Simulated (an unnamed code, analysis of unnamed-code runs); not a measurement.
# SrAl2S4 (Cccm), nudged elastic band: V_S hop (3.4 Å) (q = 0), part 2 of 4

Wanted: path and barrier of a jump of S in SrAl2S4 (Cccm) at charge 0. The case: V_S hop (3.4 Å), in a cell of 56 host atoms with 1 S taken out.

unnamed code; plane-wave PAW DFT, PBEsol; nudged elastic band between two relaxed defect structures.

So far: The starting structure; Relaxation of the start point, charge 0; Relaxation of the end point, charge 0.

## (4) Nudged elastic band, charge 0

5 movable images are laid between the ends on a pair-potential path, which keeps atoms from colliding in the first guess. Each image feels the true force across the path and a spring force along it. The highest image is set to climb to the top of the path.

This step: plane-wave PAW DFT, PBEsol; nudged elastic band between two relaxed defect structures.

q0.neb/input.yaml reads:

```yaml
crystal:
  lattice:
    - [0.0, 10.36681709, 10.41477452]
    - [5.91708563, 0.0, 10.41477452]
    - [5.91708563, 10.36681709, 0.0]
  atoms:
    - { symbol: Sr, position: [0.37502649, 0.8730232, 0.12327659] }
    - { symbol: Sr, position: [0.37726986, 0.87195842, 0.62555015] }
    - { symbol: Sr, position: [0.87321416, 0.3750193, 0.12824782] }
    - { symbol: Sr, position: [0.87179416, 0.37760879, 0.6250846] }
    - { symbol: Sr, position: [0.12675659, 0.62473465, 0.37329095] }
    - { symbol: Sr, position: [0.11796364, 0.63146915, 0.8781336] }
    - { symbol: Sr, position: [0.62441347, 0.12693991, 0.3759028] }
    - { symbol: Sr, position: [0.63163874, 0.11820385, 0.87229512] }
    - { symbol: Al, position: [0.12103024, 0.8766761, 0.11773192] }
    - { symbol: Al, position: [0.11918233, 0.88053368, 0.62005556] }
    - { symbol: Al, position: [0.61718749, 0.38121528, 0.12059703] }
    - { symbol: Al, position: [0.60106806, 0.39230493, 0.638124] }
    - { symbol: Al, position: [0.38151431, 0.61780109, 0.38068969] }
    - { symbol: Al, position: [0.39155622, 0.60181267, 0.868933] }
    - { symbol: Al, position: [0.87652414, 0.12190387, 0.38447439] }
    - { symbol: Al, position: [0.88071022, 0.11943803, 0.88026789] }
    - { symbol: Al, position: [0.36927869, 0.12981563, 0.3690356] }
    - { symbol: Al, position: [0.37046054, 0.13125497, 0.8680217] }
    - { symbol: Al, position: [0.87167013, 0.63126558, 0.36644823] }
    - { symbol: Al, position: [0.86959779, 0.62895175, 0.86899344] }
    - { symbol: Al, position: [0.13124413, 0.37042136, 0.13068185] }
    - { symbol: Al, position: [0.12976591, 0.36912328, 0.63194382] }
    - { symbol: Al, position: [0.62878225, 0.86955992, 0.13245264] }
    - { symbol: Al, position: [0.63099546, 0.87093032, 0.63060561] }
    - { symbol: S, position: [0.32723686, 0.6692846, 0.08458998] }
    - { symbol: S, position: [0.32348524, 0.67373334, 0.59245954] }
    - { symbol: S, position: [0.82306236, 0.17664262, 0.09116823] }
    - { symbol: S, position: [0.8156451, 0.18123617, 0.59727774] }
    - { symbol: S, position: [0.17658225, 0.82344603, 0.40928135] }
    - { symbol: S, position: [0.18039133, 0.81596792, 0.90632191] }
    - { symbol: S, position: [0.66954606, 0.32832057, 0.41850897] }
    - { symbol: S, position: [0.67376785, 0.32354692, 0.91042359] }
    - { symbol: S, position: [0.34374667, 0.1610244, 0.07106713] }
    - { symbol: S, position: [0.34126113, 0.15815161, 0.57347606] }
    - { symbol: S, position: [0.84006694, 0.6585831, 0.07435841] }
    - { symbol: S, position: [0.8433807, 0.65996143, 0.57082529] }
    - { symbol: S, position: [0.15815026, 0.34115153, 0.42714466] }
    - { symbol: S, position: [0.16081464, 0.3436541, 0.9247866] }
    - { symbol: S, position: [0.66029723, 0.84268067, 0.42515986] }
    - { symbol: S, position: [0.65845017, 0.84010187, 0.92695284] }
    - { symbol: S, position: [0.41586567, 0.91762469, 0.33315509] }
    - { symbol: S, position: [0.41735333, 0.91975474, 0.83239522] }
    - { symbol: S, position: [0.91919834, 0.41812978, 0.33062682] }
    - { symbol: S, position: [0.91684735, 0.41670627, 0.83332486] }
    - { symbol: S, position: [0.08116985, 0.08062661, 0.1685998] }
    - { symbol: S, position: [0.08215062, 0.08193701, 0.66759047] }
    - { symbol: S, position: [0.58219485, 0.58191217, 0.16730216] }
    - { symbol: S, position: [0.58737119, 0.58843302, 0.66285036] }
    - { symbol: S, position: [0.08655945, 0.58212034, 0.16344614] }
    - { symbol: S, position: [0.08226067, 0.58186796, 0.668153] }
    - { symbol: S, position: [0.58270198, 0.08145559, 0.16753738] }
    - { symbol: S, position: [0.58274777, 0.08516651, 0.66784402] }
    - { symbol: S, position: [0.41659788, 0.41720722, 0.33380307] }
    - { symbol: S, position: [0.91719285, 0.91822603, 0.33299649] }
    - { symbol: S, position: [0.91694846, 0.91742045, 0.83337591] }
basis:
  ecutwfc: 420
  xc_grid: 2
hamiltonian:
  xc: pbesol
kpoints:
  mp_grid: { grid: [1, 1, 1], shift: [0.25, 0.25, 0.25] }
scf:
  occupations: { method: fixed }
  max_iter: 120
output:
  forces: true
neb:
  images: 5
  f_tol: 0.04
  climbing: true
  initial_path: idpp
  max_iterations: 45
  order_check: false
  final_atoms:
    - { symbol: Sr, position: [0.37463412, 0.87256125, 0.12511756] }
    - { symbol: Sr, position: [0.36756823, 0.8814044, 0.62863222] }
[... 1 atom line left out ...]
    - { symbol: Sr, position: [0.88143313, 0.36775546, 0.62238418] }
[... 3 atom lines left out ...]
    - { symbol: Sr, position: [0.62202534, 0.12746579, 0.8751475] }
[... 3 atom lines left out ...]
    - { symbol: Al, position: [0.60773328, 0.39767842, 0.63164861] }
[... 1 atom line left out ...]
    - { symbol: Al, position: [0.39805781, 0.60702243, 0.86294539] }
[... 10 atom lines left out ...]
    - { symbol: S, position: [0.32989667, 0.67109984, 0.08231282] }
    - { symbol: S, position: [0.32557225, 0.67582399, 0.59034696] }
[... 1 atom line left out ...]
    - { symbol: S, position: [0.81895817, 0.18367046, 0.59422058] }
[... 1 atom line left out ...]
    - { symbol: S, position: [0.18382521, 0.81798491, 0.90336318] }
    - { symbol: S, position: [0.672051, 0.33023587, 0.41588513] }
    - { symbol: S, position: [0.67588625, 0.325611, 0.90817437] }
[... 15 atom lines left out ...]
    - { symbol: S, position: [0.41214355, 0.41082064, 0.8375787] }
[... 6 atom lines left out ...]
    - { symbol: S, position: [0.91719384, 0.91740719, 0.8331621] }
```

Run with:

```console
$ dft run input.yaml --threads 4 --pin off --max-ram 7536MiB --backend cpu --events-out ev --progress --plain --runs-dir out
```

Numbers of over 12 decimals in the logs are rounded to 6 here.

What it wrote:

```text
[...]
Warning: neb: disabling space-group detection — the band's intermediate images generally break the endpoint symmetry, so the full k-mesh is solved, and no spatial operation symmetrises the density, except that a semilocal band can use its path's symmetry [...]
[...]
parallel-image band execution: 3 concurrent image workers
NEB image 0
Crystal: 55 atoms, lattice volume = 1277.713 Å³
Basis set: ecut = 420 eV, 24919 PW (Γ), exchange–correlation on 200×162×160 points (8 copies of the dense FFT grid, shifted against one another)
Bands: 212, of which v1, the nominal top of the filled ones, is band 157 counted from 1 (156 counted from 0)
Symmetry: 1 space group operations
k-points: 1
[...]
SCF iter   1: F=—  HF=-63841.355406 eV  |F-HF|=—  |Δ(HF+E_count)|=         —  Δρ=3.75e-3  dr2=2.99e-1  ethr=1.77e-3  ⟨swp⟩=8.0  Hψ=982  notcnv=0  defer=52
[...]
SCF iter   8: F=-63841.288454 eV  HF=-63841.288454 eV  |F-HF|=3.96e-8  |Δ(HF+E_count)|=   5.58e-7  Δρ=1.21e-6  dr2=4.99e-8  ethr=3.18e-11  ⟨swp⟩=5.0  Hψ=742  notcnv=0
SCF 1 converged in 8 iterations: F = -63841.288454 eV  dr2 = 4.99e-8
[...]
NSCF: frozen V_eff on 1 k-points
NEB image 6
SCF iter   1: F=—  HF=-63841.355345 eV  |F-HF|=—  |Δ(HF+E_count)|=         —  Δρ=3.75e-3  dr2=2.99e-1  ethr=1.77e-3  ⟨swp⟩=8.0  Hψ=982  notcnv=0  defer=51
[...]
SCF iter   8: F=-63841.288421 eV  HF=-63841.288421 eV  |F-HF|=3.96e-8  |Δ(HF+E_count)|=   5.56e-7  Δρ=1.21e-6  dr2=4.96e-8  ethr=3.18e-11  ⟨swp⟩=5.0  Hψ=742  notcnv=0
SCF 2 converged in 8 iterations: F = -63841.288421 eV  dr2 = 4.96e-8
[...]
NEB end point (image 0): max|allowed force component| = 1.127e-2 eV/Å (the criterion of neb.relax_end_points is 1.000e-2)
NEB end point (image 6): max|allowed force component| = 1.241e-2 eV/Å (the criterion of neb.relax_end_points is 1.000e-2)
NEB image 1
SCF iter   1: F=—  HF=-63840.508752 eV  |F-HF|=—  |Δ(HF+E_count)|=         —  Δρ=3.74e-3  dr2=3.09e-1  ethr=1.77e-3  ⟨swp⟩=8.0  Hψ=756  notcnv=0  defer=53
[...]
SCF iter   8: F=-63840.439648 eV  HF=-63840.439648 eV  |F-HF|=4.95e-8  |Δ(HF+E_count)|=   4.85e-7  Δρ=1.29e-6  dr2=6.14e-8  ethr=3.18e-11  ⟨swp⟩=5.0  Hψ=748  notcnv=0
SCF 3 converged in 8 iterations: F = -63840.439648 eV  dr2 = 6.14e-8
NEB image 2
SCF iter   1: F=—  HF=-63837.518243 eV  |F-HF|=—  |Δ(HF+E_count)|=         —  Δρ=5.12e-3  dr2=1.34e0  ethr=1.77e-3  ⟨swp⟩=9.0  Hψ=762  notcnv=0  defer=52
[...]
SCF iter  10: F=-63837.155928 eV  HF=-63837.155928 eV  |F-HF|=2.66e-8  |Δ(HF+E_count)|=   4.73e-7  Δρ=1.26e-6  dr2=4.15e-8  ethr=3.18e-11  ⟨swp⟩=6.0  Hψ=750  notcnv=0
SCF 4 converged in 10 iterations: F = -63837.155928 eV  dr2 = 4.15e-8
NEB image 3
SCF iter   1: F=—  HF=-63835.652391 eV  |F-HF|=—  |Δ(HF+E_count)|=         —  Δρ=6.83e-3  dr2=2.55e0  ethr=1.77e-3  ⟨swp⟩=8.0  Hψ=751  notcnv=0  defer=52
[...]
SCF iter  10: F=-63834.946660 eV  HF=-63834.946660 eV  |F-HF|=4.30e-8  |Δ(HF+E_count)|=   3.43e-7  Δρ=1.28e-6  dr2=6.65e-8  ethr=3.18e-11  ⟨swp⟩=7.0  Hψ=687  notcnv=0
SCF 5 converged in 10 iterations: F = -63834.946660 eV  dr2 = 6.65e-8
NEB image 4
SCF iter   1: F=—  HF=-63837.518985 eV  |F-HF|=—  |Δ(HF+E_count)|=         —  Δρ=5.17e-3  dr2=1.36e0  ethr=1.77e-3  ⟨swp⟩=9.0  Hψ=759  notcnv=0  defer=53
[...]
SCF iter  10: F=-63837.152732 eV  HF=-63837.152732 eV  |F-HF|=4.18e-8  |Δ(HF+E_count)|=   4.52e-7  Δρ=1.23e-6  dr2=4.67e-8  ethr=3.18e-11  ⟨swp⟩=6.0  Hψ=749  notcnv=0
SCF 6 converged in 10 iterations: F = -63837.152732 eV  dr2 = 4.67e-8
NEB image 5
SCF iter   1: F=—  HF=-63840.502501 eV  |F-HF|=—  |Δ(HF+E_count)|=         —  Δρ=3.75e-3  dr2=3.11e-1  ethr=1.77e-3  ⟨swp⟩=8.0  Hψ=759  notcnv=0  defer=53
[...]
SCF iter   8: F=-63840.432364 eV  HF=-63840.432363 eV  |F-HF|=2.84e-8  |Δ(HF+E_count)|=   3.61e-7  Δρ=1.29e-6  dr2=6.83e-8  ethr=3.18e-11  ⟨swp⟩=6.0  Hψ=749  notcnv=0
SCF 7 converged in 8 iterations: F = -63840.432364 eV  dr2 = 6.83e-8
NEB iter   1: max|band force component| = 7.681e0 eV/Å  barrier→ = 6.3418 eV  barrier← = 6.3418 eV  Δτ_max = 0.1966 Å  (62 SCF iters)
NEB image 1
[...]
iter 1 solved again at ethr=5.99e-5 eV; its pass at ethr=3.10e-3 eV (dr2=1.88e-1 eV) is discarded
[...]
SCF iter   9: F=-63840.488271 eV  HF=-63840.488271 eV  |F-HF|=7.13e-9  |Δ(HF+E_count)|=   3.74e-7  Δρ=9.62e-7  dr2=3.07e-8  ethr=3.18e-11  ⟨swp⟩=5.0  Hψ=741  notcnv=0
SCF 8 converged in 9 iterations: F = -63840.488271 eV  dr2 = 3.07e-8
NEB image 2
[...]
SCF iter  12: F=-63838.044466 eV  HF=-63838.044466 eV  |F-HF|=2.87e-9  |Δ(HF+E_count)|=   4.92e-9  Δρ=6.22e-7  dr2=1.11e-8  ethr=3.18e-11  ⟨swp⟩=5.0  Hψ=677  notcnv=0
SCF 9 converged in 12 iterations: F = -63838.044466 eV  dr2 = 1.11e-8
NEB image 3
[...]
SCF iter  10: F=-63836.228814 eV  HF=-63836.228814 eV  |F-HF|=2.64e-8  |Δ(HF+E_count)|=   1.44e-7  Δρ=9.51e-7  dr2=2.68e-8  ethr=3.18e-11  ⟨swp⟩=6.0  Hψ=672  notcnv=0
SCF 10 converged in 10 iterations: F = -63836.228814 eV  dr2 = 2.68e-8
NEB image 4
[...]
SCF iter  11: F=-63838.079471 eV  HF=-63838.079471 eV  |F-HF|=2.46e-8  |Δ(HF+E_count)|=   3.71e-7  Δρ=8.59e-7  dr2=2.78e-8  ethr=3.18e-11  ⟨swp⟩=4.0  Hψ=772  notcnv=0
SCF 11 converged in 11 iterations: F = -63838.079471 eV  dr2 = 2.78e-8
NEB image 5
[...]
SCF iter   9: F=-63840.493845 eV  HF=-63840.493845 eV  |F-HF|=2.90e-9  |Δ(HF+E_count)|=   3.00e-7  Δρ=1.05e-6  dr2=3.25e-8  ethr=3.18e-11  ⟨swp⟩=5.0  Hψ=680  notcnv=0
SCF 12 converged in 9 iterations: F = -63840.493845 eV  dr2 = 3.25e-8
NEB iter   2: max|band force component| = 8.992e-1 eV/Å  barrier→ = 5.0596 eV  barrier← = 5.0596 eV  Δτ_max = 0.1000 Å  (51 SCF iters)
NEB image 1
[...]
SCF iter   8: F=-63840.517641 eV  HF=-63840.517641 eV  |F-HF|=2.57e-8  |Δ(HF+E_count)|=   1.76e-7  Δρ=8.72e-7  dr2=2.10e-8  ethr=3.18e-11  ⟨swp⟩=5.0  Hψ=680  notcnv=0
SCF 13 converged in 8 iterations: F = -63840.517641 eV  dr2 = 2.10e-8
NEB image 2
[...]
SCF iter  10: F=-63838.132453 eV  HF=-63838.132453 eV  |F-HF|=5.97e-8  |Δ(HF+E_count)|=   3.35e-7  Δρ=1.39e-6  dr2=5.26e-8  ethr=3.18e-11  ⟨swp⟩=4.0  Hψ=788  notcnv=0
SCF 14 converged in 10 iterations: F = -63838.132453 eV  dr2 = 5.26e-8
NEB image 3
[...]
SCF iter   9: F=-63836.315372 eV  HF=-63836.315372 eV  |F-HF|=2.38e-8  |Δ(HF+E_count)|=   2.02e-7  Δρ=1.09e-6  dr2=3.99e-8  ethr=3.18e-11  ⟨swp⟩=6.0  Hψ=681  notcnv=0
[...]
NEB iter  13: max|band force component| = 3.229e-1 eV/Å  barrier→ = 2.8895 eV  barrier← = 2.8895 eV  CI = image 3  Δτ_max = 0.0497 Å  (35 SCF iters)
NEB iter  14: max|band force component| = 6.692e-2 eV/Å  barrier→ = 2.8860 eV  barrier← = 2.8860 eV  CI = image 3  Δτ_max = 0.0246 Å  (33 SCF iters)
NEB image 1
[...]
SCF iter   6: F=-63840.566394 eV  HF=-63840.566394 eV  |F-HF|=1.80e-8  |Δ(HF+E_count)|=   2.16e-7  Δρ=9.57e-7  dr2=3.27e-8  ethr=3.18e-11  ⟨swp⟩=5.0  Hψ=680  notcnv=0
SCF 73 converged in 6 iterations: F = -63840.566394 eV  dr2 = 3.27e-8
NEB image 2
[...]
SCF iter   6: F=-63839.602333 eV  HF=-63839.602333 eV  |F-HF|=2.08e-8  |Δ(HF+E_count)|=   3.17e-7  Δρ=1.45e-6  dr2=6.34e-8  ethr=3.18e-11  ⟨swp⟩=5.0  Hψ=681  notcnv=0
SCF 74 converged in 6 iterations: F = -63839.602333 eV  dr2 = 6.34e-8
NEB image 3
[...]
SCF iter   7: F=-63838.402997 eV  HF=-63838.402997 eV  |F-HF|=1.25e-8  |Δ(HF+E_count)|=   8.96e-8  Δρ=7.78e-7  dr2=1.67e-8  ethr=3.18e-11  ⟨swp⟩=5.0  Hψ=680  notcnv=0
SCF 75 converged in 7 iterations: F = -63838.402997 eV  dr2 = 1.67e-8
NEB image 4
[...]
SCF iter   6: F=-63839.552726 eV  HF=-63839.552726 eV  |F-HF|=1.03e-8  |Δ(HF+E_count)|=   2.52e-7  Δρ=1.24e-6  dr2=5.48e-8  ethr=3.18e-11  ⟨swp⟩=5.0  Hψ=683  notcnv=0
SCF 76 converged in 6 iterations: F = -63839.552726 eV  dr2 = 5.48e-8
NEB image 5
[...]
SCF iter   6: F=-63840.539182 eV  HF=-63840.539182 eV  |F-HF|=1.04e-8  |Δ(HF+E_count)|=   1.37e-7  Δρ=8.35e-7  dr2=2.25e-8  ethr=3.18e-11  ⟨swp⟩=5.0  Hψ=680  notcnv=0
SCF 77 converged in 6 iterations: F = -63840.539182 eV  dr2 = 2.25e-8
NEB image 1
[...]
NEB image 2
[...]
NEB image 4
[...]
NEB image 5
[...]
NEB image 3
[...]
the band table was solved once a step of the walk had ended and its energy, with any forces and stress, was formed, with the checks that follow a solve (1173 applications of the Hamiltonian). They found nothing against the state; [...]
NEB iter  15: max|band force component| = 3.989e-2 eV/Å  barrier→ = 2.8855 eV  barrier← = 2.8854 eV  CI = image 3  Δτ_max = 0.0000 Å  (31 SCF iters)
SCF converged after 7 iterations
Free energy (F): -63838.402997 eV
[...]
Internal energy: -63838.402997 eV  (E = F + TS)
E sigma→0 (E₀):  -63838.402997 eV
Fermi energy:    6.399919 eV
[...]
--- Forces (eV/Å), atoms counted from 1 ---
  atom   1  Sr    -0.00682636    -0.00272154    -0.00295133
  atom   2  Sr     0.00409033     0.00360246     0.00519981
  [... 1 atom left out ...]
  atom   4  Sr    -0.00292570     0.00325084     0.00040875
  [... 7 atoms left out ...]
  atom  12  Al    -0.00590011     0.01963090    -0.01224050
  [... 1 atom left out ...]
  atom  14  Al     0.00205473    -0.01877194     0.00068698
  [... 10 atoms left out ...]
  atom  25  S      0.01126990     0.01171513     0.00120381
  atom  26  S     -0.00548428    -0.00532143    -0.00176223
  [... 1 atom left out ...]
  atom  28  S      0.00576183    -0.00036001    -0.00371499
  [... 1 atom left out ...]
  atom  30  S      0.00315090     0.00704818    -0.00308584
  atom  31  S      0.00679626     0.00406249    -0.00287155
  atom  32  S     -0.00541953    -0.00338106    -0.00005875
  [... 15 atoms left out ...]
  atom  48  S      0.00198373     0.01303815     0.00105813
  [... 7 atoms left out ...]
  max |Σ_I F_I| component: 2.71e-5 eV/Å
--- Band table (eV) ---
[...]
this run last wrote the band of iteration 15 to <dir>
--- NEB band (7 images, 15 band iterations, 617 SCF iterations) ---
  forward barrier  = 2.885457 eV
  backward barrier = 2.885425 eV
  climbing image's point = of an order that was not read
  energies are F+E_penalty+E_count in eV, relative to image 0
  image     s (Å)  Δ vs image 0  max|band force component| (eV/Å)
      0    0.0000      0.000000                                 —
      1    1.0825      0.722060                          2.962e-2
      2    2.1650      1.686121                          3.989e-2
  *   3    3.2475      2.885457                          3.599e-2
      4    4.3137      1.735728                          1.713e-2
      5    5.3799      0.749272                          1.070e-2
      6    6.4461      0.000033                                 —
  climbing-image geometry (image 3):
  cell:  # Å, volume = 1277.7125 Å³
    - [0.0, 10.36681709, 10.41477452]
    - [5.91708563, 0.0, 10.41477452]
    - [5.91708563, 10.36681709, 0.0]
  atoms:
    - { symbol: Sr, position: [0.368350, 0.882794, 0.134700] }
    - { symbol: Sr, position: [0.362176, 0.889926, 0.620545] }
    - { symbol: Sr, position: [0.872902, 0.375366, 0.126650] }
    - { symbol: Sr, position: [0.863243, 0.368130, 0.626016] }
    - { symbol: Sr, position: [0.124683, 0.623830, 0.376185] }
    - { symbol: Sr, position: [0.159544, 0.620652, 0.865927] }
    - { symbol: Sr, position: [0.631105, 0.116854, 0.366402] }
    - { symbol: Sr, position: [0.639330, 0.105013, 0.878678] }
    - { symbol: Al, position: [0.112335, 0.890447, 0.125224] }
    - { symbol: Al, position: [0.113730, 0.882582, 0.619749] }
    - { symbol: Al, position: [0.617937, 0.381577, 0.119387] }
    - { symbol: Al, position: [0.594456, 0.298718, 0.643692] }
    - { symbol: Al, position: [0.378046, 0.621299, 0.378406] }
    - { symbol: Al, position: [0.393578, 0.709458, 0.864332] }
    - { symbol: Al, position: [0.881786, 0.112845, 0.381412] }
    - { symbol: Al, position: [0.882741, 0.118350, 0.880603] }
    - { symbol: Al, position: [0.368866, 0.132220, 0.366542] }
    - { symbol: Al, position: [0.369711, 0.136009, 0.870814] }
    - { symbol: Al, position: [0.871570, 0.627308, 0.365911] }
    - { symbol: Al, position: [0.875888, 0.626093, 0.869498] }
    - { symbol: Al, position: [0.129809, 0.369955, 0.133124] }
    - { symbol: Al, position: [0.128115, 0.370672, 0.630838] }
    - { symbol: Al, position: [0.634198, 0.863435, 0.133302] }
    - { symbol: Al, position: [0.631649, 0.859718, 0.629122] }
    - { symbol: S, position: [0.320694, 0.693762, 0.092627] }
    - { symbol: S, position: [0.324005, 0.684247, 0.584221] }
    - { symbol: S, position: [0.823039, 0.178930, 0.090610] }
    - { symbol: S, position: [0.823385, 0.152900, 0.596194] }
    - { symbol: S, position: [0.170995, 0.824796, 0.410200] }
    - { symbol: S, position: [0.165922, 0.859167, 0.911092] }
    - { symbol: S, position: [0.676056, 0.307038, 0.409965] }
    - { symbol: S, position: [0.674548, 0.319250, 0.910901] }
    - { symbol: S, position: [0.343354, 0.161977, 0.073890] }
    - { symbol: S, position: [0.341720, 0.160501, 0.570598] }
    - { symbol: S, position: [0.847383, 0.656358, 0.073075] }
    - { symbol: S, position: [0.839648, 0.648905, 0.574664] }
    - { symbol: S, position: [0.155460, 0.339961, 0.427566] }
    - { symbol: S, position: [0.161928, 0.347084, 0.924972] }
    - { symbol: S, position: [0.657328, 0.834517, 0.426409] }
    - { symbol: S, position: [0.661249, 0.834664, 0.929474] }
    - { symbol: S, position: [0.416521, 0.918775, 0.331815] }
    - { symbol: S, position: [0.413614, 0.920859, 0.834420] }
    - { symbol: S, position: [0.915708, 0.416748, 0.332088] }
    - { symbol: S, position: [0.916888, 0.417369, 0.832916] }
    - { symbol: S, position: [0.076783, 0.090342, 0.175961] }
    - { symbol: S, position: [0.076471, 0.087733, 0.660522] }
    - { symbol: S, position: [0.581270, 0.583185, 0.167243] }
    - { symbol: S, position: [0.485027, 0.512167, 0.748862] }
    - { symbol: S, position: [0.086289, 0.580035, 0.168386] }
    - { symbol: S, position: [0.086852, 0.579306, 0.666663] }
    - { symbol: S, position: [0.585451, 0.078064, 0.167747] }
    - { symbol: S, position: [0.588288, 0.071807, 0.666230] }
    - { symbol: S, position: [0.415713, 0.418640, 0.331586] }
    - { symbol: S, position: [0.919218, 0.911031, 0.330367] }
    - { symbol: S, position: [0.923821, 0.910406, 0.841155] }
```

The job ended after 23 min (4 threads of Arm Neoverse V1, shared host; peak memory 4.7 GiB; 58 min of CPU time).

The column dr2 measures how far the density is from self-consistency, as an energy; F and HF (Harris–Foulkes) agree once it is small.

The path, image by image:

| image | path (Å) | energy (eV) | S48: x, y, z (Å) |
| --- | --- | --- | --- |
| 0 | 0.000 | 0.0000 | 7.404, 12.961, 12.246 |
| 1 | 1.082 | 0.7221 | 7.212, 12.831, 11.971 |
| 2 | 2.165 | 1.6861 | 7.271, 12.843, 11.352 |
| 3 | 3.247 | 2.8855 | 7.462, 12.792, 10.386 |
| 4 | 4.314 | 1.7357 | 7.582, 12.891, 9.466 |
| 5 | 5.380 | 0.7493 | 7.608, 13.025, 8.862 |
| 6 | 6.446 | 0.0000 | 7.387, 12.956, 8.571 |

This step gave:

```yaml
free_energy: -63838.4030 eV
barrier_forward: 2.885 eV
barrier_backward: 2.885 eV
end_less_start: 3.28e-5 eV
hop_length: 3.675 Å
```

Track of the atom that was set to move:

| image | x (Å) | y (Å) | z (Å) | nearest neighbour | distance (Å) |
| --- | --- | --- | --- | --- | --- |
| 0 | 7.404 | 12.96 | 12.25 | Al | 2.304 |
| 1 | 7.212 | 12.83 | 11.97 | Al | 2.158 |
| 2 | 7.271 | 12.84 | 11.35 | Al | 2.116 |
| 3 | 7.462 | 12.79 | 10.39 | Al | 2.168 |
| 4 | 7.582 | 12.89 | 9.466 | Al | 2.115 |
| 5 | 7.608 | 13.03 | 8.862 | Al | 2.155 |
| 6 | 7.387 | 12.96 | 8.571 | Al | 2.303 |

The band met its tolerance of 0.04 eV/Å after 15 iterations, with image 3 on top (the start counts as 0). S48, which moves farthest between the ends, has 2 Al at 2.30 Å nearest at the start and 2 Al at 2.17 Å at the top.

[end of part 2 of 4]

[Logs are printed without paths, hosts, clocks, repeated set-up lines and the standing remarks that a program may print on its own settings, such as how far it seeks lower states.]

[Hosts, paths, dates, database ids (printed as entryN), source tags and the programs' standing remarks are cut or masked in the printed files.]
